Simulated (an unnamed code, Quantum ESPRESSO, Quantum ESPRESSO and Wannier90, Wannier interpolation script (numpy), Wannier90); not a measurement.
# Berry curvature and Hall response of MnPt3

Wanted: a Wannier model of MnPt3 with spin–orbit coupling, checked against the run, and its Hall response.

Program: Quantum ESPRESSO and Wannier90. Level of theory: PBE, plane waves, spinors with spin–orbit coupling; Wannier interpolation. Results are calculated unless marked as measured.

This is a report of a sequence of runs, with most program output left out.

**1. Set-up**

It takes space group Pm-3m (No. 221, cubic). Conventional cell: a = 3.900 Å, b = 3.900 Å, c = 3.900 Å, α = 90.00°, β = 90.00°, γ = 90.00°. Nearest to Mn lie 12 Pt at 2.76 Å. Pt has 4 Mn at 2.76 Å and 8 Pt at 2.76 Å nearest. Farther neighbours are not listed.

The cell is taken from the Crystallography Open Database. 

**2. The state with spin–orbit coupling**

Anomalous and spin Hall currents need spin–orbit coupling here, so the states are spinors from the start. The run fixes the density and the energy scale for the windows of the Wannier step. With the coupling on, the direction of the moments lowers the symmetry and decides which components may be finite.

Starting order: parallel moments, majority spin along (0.00, 0.00, 1.00).

Contents of scf.in:

```
&control
  calculation = 'scf', prefix = 'w', outdir = './tmp', pseudo_dir = './pseudo'
/
&system
  ibrav = 0, nat = 4, ntyp = 2
  ecutwfc = 82
  occupations = 'smearing', smearing = 'fd', degauss = 0.003675
  nbnd = 107
  noncolin = .true., lspinorb = .true.
  starting_magnetization(1) = 0.350, angle1(1) = 0.0000, angle2(1) = 0.0000
/
&electrons
  conv_thr = 1e-09, mixing_beta = 0.4, mixing_mode = 'plain', electron_maxstep = 100
/
CELL_PARAMETERS angstrom
 3.90000000 0.00000000 0.00000000
 0.00000000 3.90000000 0.00000000
 0.00000000 0.00000000 3.90000000
ATOMIC_SPECIES
 Mn 1.0 Mn.upf
 Pt 1.0 Pt.upf
ATOMIC_POSITIONS crystal
 Mn 0.00000000 0.00000000 0.00000000
 Pt 0.00000000 0.50000000 0.50000000
 Pt 0.50000000 0.00000000 0.50000000
 Pt 0.50000000 0.50000000 0.00000000
K_POINTS automatic
 6 6 6 0 0 0
```

The run is started by

```sh
> OMP_NUM_THREADS=1 mpirun -n 8 pw.x -nk 8 -in scf.in > scf.out
```

Elapsed: 6.1 min, on 8 MPI ranks of Arm Neoverse N1, shared host.

Numbers from this step:

```
Fermi energy           : 21.71 eV
magnetization          : 0, 0, 4.13 μB
absolute magnetization : 4.38 μB
```

Spin moment in the sphere by atom:

```csv
atom,x (μB),y (μB),z (μB),size
Mn1,0.00,0.00,3.77,3.77
Pt2,0.00,0.00,0.11,0.11
Pt3,0.00,0.00,0.11,0.11
Pt4,0.00,0.00,0.11,0.11
```

The run ends ferromagnetic, in the typed pattern.

**3. States along a path**

A path that lies mostly off the mesh serves as the test of the interpolation.

Contents of bands.in:

```
&control
  calculation = 'bands', prefix = 'w', outdir = './tmp', pseudo_dir = './pseudo', verbosity = 'low'
/
&system
  ibrav = 0, nat = 4, ntyp = 2
  ecutwfc = 82
  occupations = 'smearing', smearing = 'fd', degauss = 0.003675
  nbnd = 107
  noncolin = .true., lspinorb = .true.
  starting_magnetization(1) = 0.350, angle1(1) = 0.0000, angle2(1) = 0.0000
/
&electrons
  conv_thr = 1e-09, mixing_beta = 0.4, mixing_mode = 'plain', electron_maxstep = 100, diago_full_acc = .true.
/
CELL_PARAMETERS angstrom
 3.90000000 0.00000000 0.00000000
 0.00000000 3.90000000 0.00000000
 0.00000000 0.00000000 3.90000000
ATOMIC_SPECIES
 Mn 1.0 Mn.upf
 Pt 1.0 Pt.upf
ATOMIC_POSITIONS crystal
 Mn 0.00000000 0.00000000 0.00000000
 Pt 0.00000000 0.50000000 0.50000000
 Pt 0.50000000 0.00000000 0.50000000
 Pt 0.50000000 0.50000000 0.00000000
K_POINTS crystal_b
6
 0.00000000 0.00000000 0.00000000 10
 0.00000000 0.50000000 0.00000000 10
 0.50000000 0.50000000 0.00000000 10
 0.00000000 0.00000000 0.00000000 10
 0.50000000 0.50000000 0.50000000 10
 0.00000000 0.50000000 0.00000000 10
```

The run is started by

```sh
> OMP_NUM_THREADS=1 mpirun -n 8 pw.x -nk 8 -in bands.in > bands.out
```

It took 4.8 min on 8 MPI ranks; 38 min of CPU time.

**4. Non-self-consistent run**

This interface needs every point of a uniform mesh, without symmetry, and many empty states for the outer window.

Contents of nscf.in:

```
&control
  calculation = 'nscf', prefix = 'w', outdir = './tmp', pseudo_dir = './pseudo', verbosity = 'low'
/
&system
  ibrav = 0, nat = 4, ntyp = 2
  ecutwfc = 82
  occupations = 'smearing', smearing = 'fd', degauss = 0.003675
  nbnd = 178
  noncolin = .true., lspinorb = .true.
  starting_magnetization(1) = 0.350, angle1(1) = 0.0000, angle2(1) = 0.0000
  nosym = .true., noinv = .true.
/
&electrons
  conv_thr = 1e-09, mixing_beta = 0.4, mixing_mode = 'plain', electron_maxstep = 100, diago_full_acc = .true.
/
CELL_PARAMETERS angstrom
 3.90000000 0.00000000 0.00000000
 0.00000000 3.90000000 0.00000000
 0.00000000 0.00000000 3.90000000
ATOMIC_SPECIES
 Mn 1.0 Mn.upf
 Pt 1.0 Pt.upf
ATOMIC_POSITIONS crystal
 Mn 0.00000000 0.00000000 0.00000000
 Pt 0.00000000 0.50000000 0.50000000
 Pt 0.50000000 0.00000000 0.50000000
 Pt 0.50000000 0.50000000 0.00000000
K_POINTS crystal
64
 0.0000000000 0.0000000000 0.0000000000 0.01562500
 0.0000000000 0.0000000000 0.2500000000 0.01562500
 0.0000000000 0.0000000000 0.5000000000 0.01562500
 ... (the rest of the uniform mesh)
```

The run is started by

```sh
> OMP_NUM_THREADS=1 mpirun -n 8 pw.x -nk 8 -in nscf.in > nscf.out
```

Run time: 12 min. Hardware: 8 MPI ranks.

**5. Overlaps, projections and spin matrices**

Overlaps between neighbouring points give spreads and the position operator; the spin matrices serve the spin current.

Contents of pw2wan.in:

```
&inputpp
  outdir = './tmp', prefix = 'w', seedname = 'w'
  write_mmn = .true., write_amn = .true., write_spn = .true., spn_formatted = .true.
/
```

The run is started by

```sh
> OMP_NUM_THREADS=1 mpirun -n 8 pw2wannier90.x -in pw2wan.in > pw2wannier90.out
```

It took 89 s on 8 MPI ranks; 12 min of CPU time.

**6. Subspace and localisation**

Wannier90 first disentangles the subspace, then fixes the gauge.

Contents of w.win:

```
num_wann = 72
num_bands = 146
exclude_bands = 1-32
dis_win_max = 64.55
dis_froz_max = 24.71
dis_num_iter = 200
dis_conv_tol = 1e-7
dis_mix_ratio = 0.8
num_iter = 200
conv_tol = 1e-6
conv_window = 4
num_print_cycles = 50
guiding_centres = true
spinors = true
spn_formatted = true
write_u_matrices = true
begin projections
f=0.000000,0.000000,0.000000:s;p;d
f=0.000000,0.500000,0.500000:s;p;d
f=0.500000,0.000000,0.500000:s;p;d
f=0.500000,0.500000,0.000000:s;p;d
end projections
begin unit_cell_cart
ang
 3.90000000 0.00000000 0.00000000
 0.00000000 3.90000000 0.00000000
 0.00000000 0.00000000 3.90000000
end unit_cell_cart
begin atoms_frac
Mn 0.00000000 0.00000000 0.00000000
Pt 0.00000000 0.50000000 0.50000000
Pt 0.50000000 0.00000000 0.50000000
Pt 0.50000000 0.50000000 0.00000000
end atoms_frac
mp_grid = 4 4 4
begin kpoints
 0.0000000000 0.0000000000 0.0000000000
 0.0000000000 0.0000000000 0.2500000000
 0.0000000000 0.0000000000 0.5000000000
 ... (the rest of the uniform mesh)
end kpoints
```

The run is started by

```sh
> OMP_NUM_THREADS=1 mpirun -n 8 wannier90.x w > wannier90.out
```

Numbers from this step:

```yaml
gauge_invariant_spread: 53.58 Å²
diagonal_spread: 0.001120 Å²
off_diagonal_spread: 12.99 Å²
total_spread: 66.57 Å²
```

**7. Check of the interpolation**

Before any sum the model is held against the path.

Contents of w.win:

```
(the same file with)
geninterp = true
```

The run is started by

```sh
> OMP_NUM_THREADS=1 postw90.x w > geninterp.out
```

Wannier model against the run's bands. Electronic bands along the path, in eV, zero at the Fermi level; # counts the bands kept:

| point | #32 | #33 | #34 | #35 | #36 | #37 | #38 | #39 |
| --- | --- | --- | --- | --- | --- | --- | --- | --- |
| Γ | 0.71 | 0.83 | 0.83 | 0.95 | 1.29 | 1.33 | 1.39 | 1.45 |
| halfway | -0.64 | -0.33 | -0.26 | -0.18 | 0.55 | 0.69 | 1.49 | 1.50 |
| X | -1.25 | -0.66 | -0.59 | -0.34 | 0.54 | 0.66 | 0.93 | 0.94 |
| halfway | -1.00 | -0.79 | -0.65 | -0.49 | -0.27 | -0.13 | 1.24 | 1.41 |
| M | -1.54 | -1.45 | -1.41 | -1.18 | 0.60 | 1.26 | 1.28 | 1.49 |
| halfway | -0.81 | -0.61 | -0.36 | -0.25 | -0.20 | 1.44 | 1.53 | 1.55 |
| Γ | 0.71 | 0.83 | 0.83 | 0.95 | 1.29 | 1.33 | 1.39 | 1.45 |
| halfway | -0.50 | -0.42 | -0.34 | 0.22 | 0.33 | 1.36 | 1.37 | 1.77 |
| R | -0.51 | -0.44 | -0.19 | -0.16 | -0.12 | -0.04 | 0.28 | 0.36 |
| halfway | -0.73 | -0.59 | -0.47 | -0.40 | -0.12 | -0.02 | 1.21 | 1.53 |
| X | -1.25 | -0.66 | -0.59 | -0.34 | 0.54 | 0.66 | 0.93 | 0.94 |

The same for DFT:

```
point    #32    #33    #34    #35    #36    #37   #38   #39
    Γ   0.71   0.83   0.83   0.95   1.29   1.33  1.39  1.45
    X  -1.25  -0.66  -0.59  -0.34   0.54   0.66  0.93  0.94
    M  -1.54  -1.45  -1.41  -1.18   0.60   1.26  1.28  1.49
    Γ   0.71   0.83   0.83   0.95   1.29   1.33  1.39  1.45
    R  -0.51  -0.44  -0.19  -0.16  -0.12  -0.04  0.28  0.36
    X  -1.25  -0.66  -0.59  -0.34   0.54   0.66  0.93  0.94
```

Numbers from this step:

```yaml
miss_along_the_path_near_the_fermi_energy_r_m_s: 0.0066 eV
miss_along_the_path_near_the_fermi_energy_largest: 0.0367 eV
```

**8. Hall conductivity by postw90**

postw90 sums the same curvature point by point at zero temperature, here on a coarse mesh as a check of size and sign.

Contents of w.win:

```
(the same file with)
berry = true
berry_task = ahc
berry_kmesh = 16 16 16
berry_curv_adpt_kmesh = 3
berry_curv_adpt_kmesh_thresh = 200
fermi_energy_min = 20.7121
fermi_energy_max = 22.7121
fermi_energy_step = 0.1
```

The run is started by

```sh
> OMP_NUM_THREADS=1 mpirun -n 8 postw90.x w > ahc.out
```

T = 0 K, mesh [16, 16, 16]. Table of anomalous Hall conductivity by shift of the Fermi energy, zero at the Fermi energy typed for the model:

```
shift of the Fermi energy (eV)  yz (S/cm)  zx (S/cm)  xy (S/cm)
                        -1.000      -55.4       35.3       -798
                        -0.900      -11.5       14.7       -896
                        -0.800       30.7      -16.5      -1046
                        -0.700         -6        8.2      -1334
                        -0.600        4.5      -10.7      -1376
                        -0.500        -12       25.5      -1317
                        -0.400        5.2       24.5      -1984
                        -0.300       -2.7      -16.9      -2438
                        -0.200        6.1      -12.4      -1408
                        -0.100       -5.6        0.9      -1379
                         0.000       -5.2      -10.9      -1202
                         0.100        3.9       -7.9       -512
                         0.200        8.2        3.6       -766
                         0.300        3.7        1.1       -670
                         0.400        1.7        0.7       -738
                         0.500       28.9      -47.1       -453
                         0.600       -4.9        1.3       -354
                         0.700        0.2       -1.2       -372
                         0.800       -1.2       -2.3       -308
                         0.900        5.2       -4.8       -396
                         1.000       -1.7          0       -414
```

The scan is centred on the Fermi energy typed for the model. At zero temperature and on this coarse mesh it is a rough check: at zero shift it gives (-5, -11, -1202) S/cm, and the dense sum at 300 K, made further on, gives (0, 0, -1321) at a Fermi energy moved by -33 meV.

**9. Interpolation on dense meshes**

The Berry curvature peaks sharply where spin–orbit coupling splits states near the Fermi energy, so the sum is repeated on finer meshes, and a temperature smooths the occupation step.

A script takes Wannier90's subspace and gauge as they are, with no iterations of its own, and reads the exact spin matrices. Pairs of states closer than 0.02 eV are damped in the spin and orbital sums (the key broadening serves the optics alone). Meshes are rounded to multiples of the Wannier mesh, and the results are averaged over the point group, which imposes its zeros and equalities. The key l_leaves_out drops the listed p shells from the orbital operator. Vectors are given as (σ_yz, σ_zx, σ_xy). The axis is that of the majority spin, which the programs print as a positive magnetization (up less down electrons); the magnetic moment of electrons points against their spin, so papers that count along it give the other sign.

Contents of berry.in:

```
seed = w
model = wannier90
reduce_mesh = true
fermi_energy = 21.71210
temperature = 300
threads = 8
electrons = 37
moments = 0.000 -0.000 3.774  -0.000 0.000 0.115  -0.000 0.000 0.115  -0.000 -0.000 0.113
meshes = 20 20 20  44 44 44  64 64 64
outer_window = 11.66 64.55
frozen_window = 11.66 24.71
l_leaves_out = 2 5 8 11  # p shells of the metals
broadening = 0.05
plane = -0.5 -0.5 -0.0  1 0 0  0 1 0
plane_points = 61
node_window = 0.2
node_mesh = 10
```

The run is started by

```sh
> python berry.py berry.in
```

Run time: 4.9 min. Hardware: 8 threads; peak memory 1 GiB; 26 min of CPU time.

Counting electrons on the dense mesh moves the Fermi energy by -33 meV from the typed one; the mesh and smearing of the self-consistent run and the miss of the model all enter. All sums of the script use the moved value.

The model follows the run's bands within 1.5 eV of the Fermi energy to 6.6 meV r.m.s. and 37 meV at worst, inside the 50 and 400 meV that were set as limits.

On the meshes from coarse to fine the Hall conductivity along the spin axis at 300 K reads -1330, -1401 and -1321 S/cm. The last step changes it by about 6 %.

On the meshes from coarse to fine the spin Hall component z:xy at 300 K reads 797, 808 and 803 (hbar/e) S/cm. The last step changes it by under 1 %, so at the Fermi energy the sum has settled for this model.

T = 300 K, mesh [64, 64, 64]. Anomalous Hall conductivity, xy against shift of the Fermi energy, zero at the neutral filling:

| shift of the Fermi energy (eV) | anomalous Hall conductivity, xy (S/cm) |
| --- | --- |
| -1.50 | 1316 |
| -1.40 | 705 |
| -1.30 | 539 |
| -1.20 | 244 |
| -1.10 | -377 |
| -1.00 | -806 |
| -0.90 | -955 |
| -0.80 | -1062 |
| -0.65 | -923 |
| -0.55 | -1563 |
| -0.45 | -2231 |
| -0.35 | -2250 |
| -0.25 | -2194 |
| -0.15 | -1980 |
| -0.05 | -1522 |
| 0.00 | -1321 |
| 0.05 | -1146 |
| 0.15 | -850 |
| 0.25 | -826 |
| 0.35 | -754 |
| 0.45 | -519 |
| 0.55 | -361 |
| 0.65 | -286 |
| 0.80 | -358 |
| 0.90 | -372 |
| 1.00 | -313 |
| 1.10 | -275 |
| 1.20 | -237 |
| 1.30 | 21.8 |
| 1.40 | -56.7 |
| 1.50 | 134 |

T = 300 K, mesh [64, 64, 64]. The spin Hall conductivity, z:xy by shift of the Fermi energy, zero at the neutral filling:

```
shift of the Fermi energy (eV)  spin Hall conductivity, z:xy ((hbar/e) S/cm)
                         -1.50                                          -151
                         -1.40                                          -151
                         -1.30                                          -283
                         -1.20                                          -195
                         -1.10                                         -83.6
                         -1.00                                          39.3
                         -0.90                                           331
                         -0.80                                           502
                         -0.65                                           567
                         -0.55                                           903
                         -0.45                                          1162
                         -0.35                                          1258
                         -0.25                                          1307
                         -0.15                                          1066
                         -0.05                                           884
                          0.00                                           803
                          0.05                                           744
                          0.15                                           574
                          0.25                                           645
                          0.35                                           679
                          0.45                                           602
                          0.55                                           504
                          0.65                                           432
                          0.80                                           328
                          0.90                                           277
                          1.00                                           241
                          1.10                                           198
                          1.20                                           200
                          1.30                                           240
                          1.40                                          64.8
                          1.50                                           330
```

Sign(Ω) log10(1 + |Ω|/Å²), Ω along z of the filled states over k along [1.0, 0.0, 0.0] and k along [0.0, 1.0, 0.0].

Ten even steps from '0' (-1.55) to '9' (1.88), each cell a mean:
```
444444034454444444454430444444
444443335454444444454533344444
444444445664444444466544444444
443444455664444444466554444344
123444555566444444665555444321
324555555556754457655555554423
445655554467787787763455556544
455666655544689986546556666544
444445667646588885655766444444
444444468776777777677864444444
444444445998877778899544444444
544444445998877778899544444445
444444468776777777677864444444
444444667556588885646766444444
445666655545689986445556666544
445655554367787787764455556544
324555555556754457655555555423
123444555566444444665555444321
443444455664444444466554444344
444444445664444444466544444444
444443335454444444454533344444
444444034454444444454430444444
```
Columns: k along [1.0, 0.0, 0.0] from -0.5 to 0.5; rows upwards: k along [0.0, 1.0, 0.0] from -0.5 to 0.5.

(Continued in part 2 of 2.)

[Logs and program files are shortened in this print: banners, set-up blocks, solver, clock and traceback lines can be left out without a mark of their own.]

[Logs are printed without paths, hosts, clocks, repeated set-up lines and the standing remarks that a program may print on its own settings, such as how far it seeks lower states.]

[Hosts, paths, dates, database ids (printed as entryN), source tags and the programs' standing remarks are cut or masked in the printed files.]

[Where a cell is said to come from a database of computed structures, the database is the Materials Project.]

[Lattice constants of own cells that a recipe calls measured were typed without a cited source.]

[This study's Quantum ESPRESSO runs used version 7.5.]
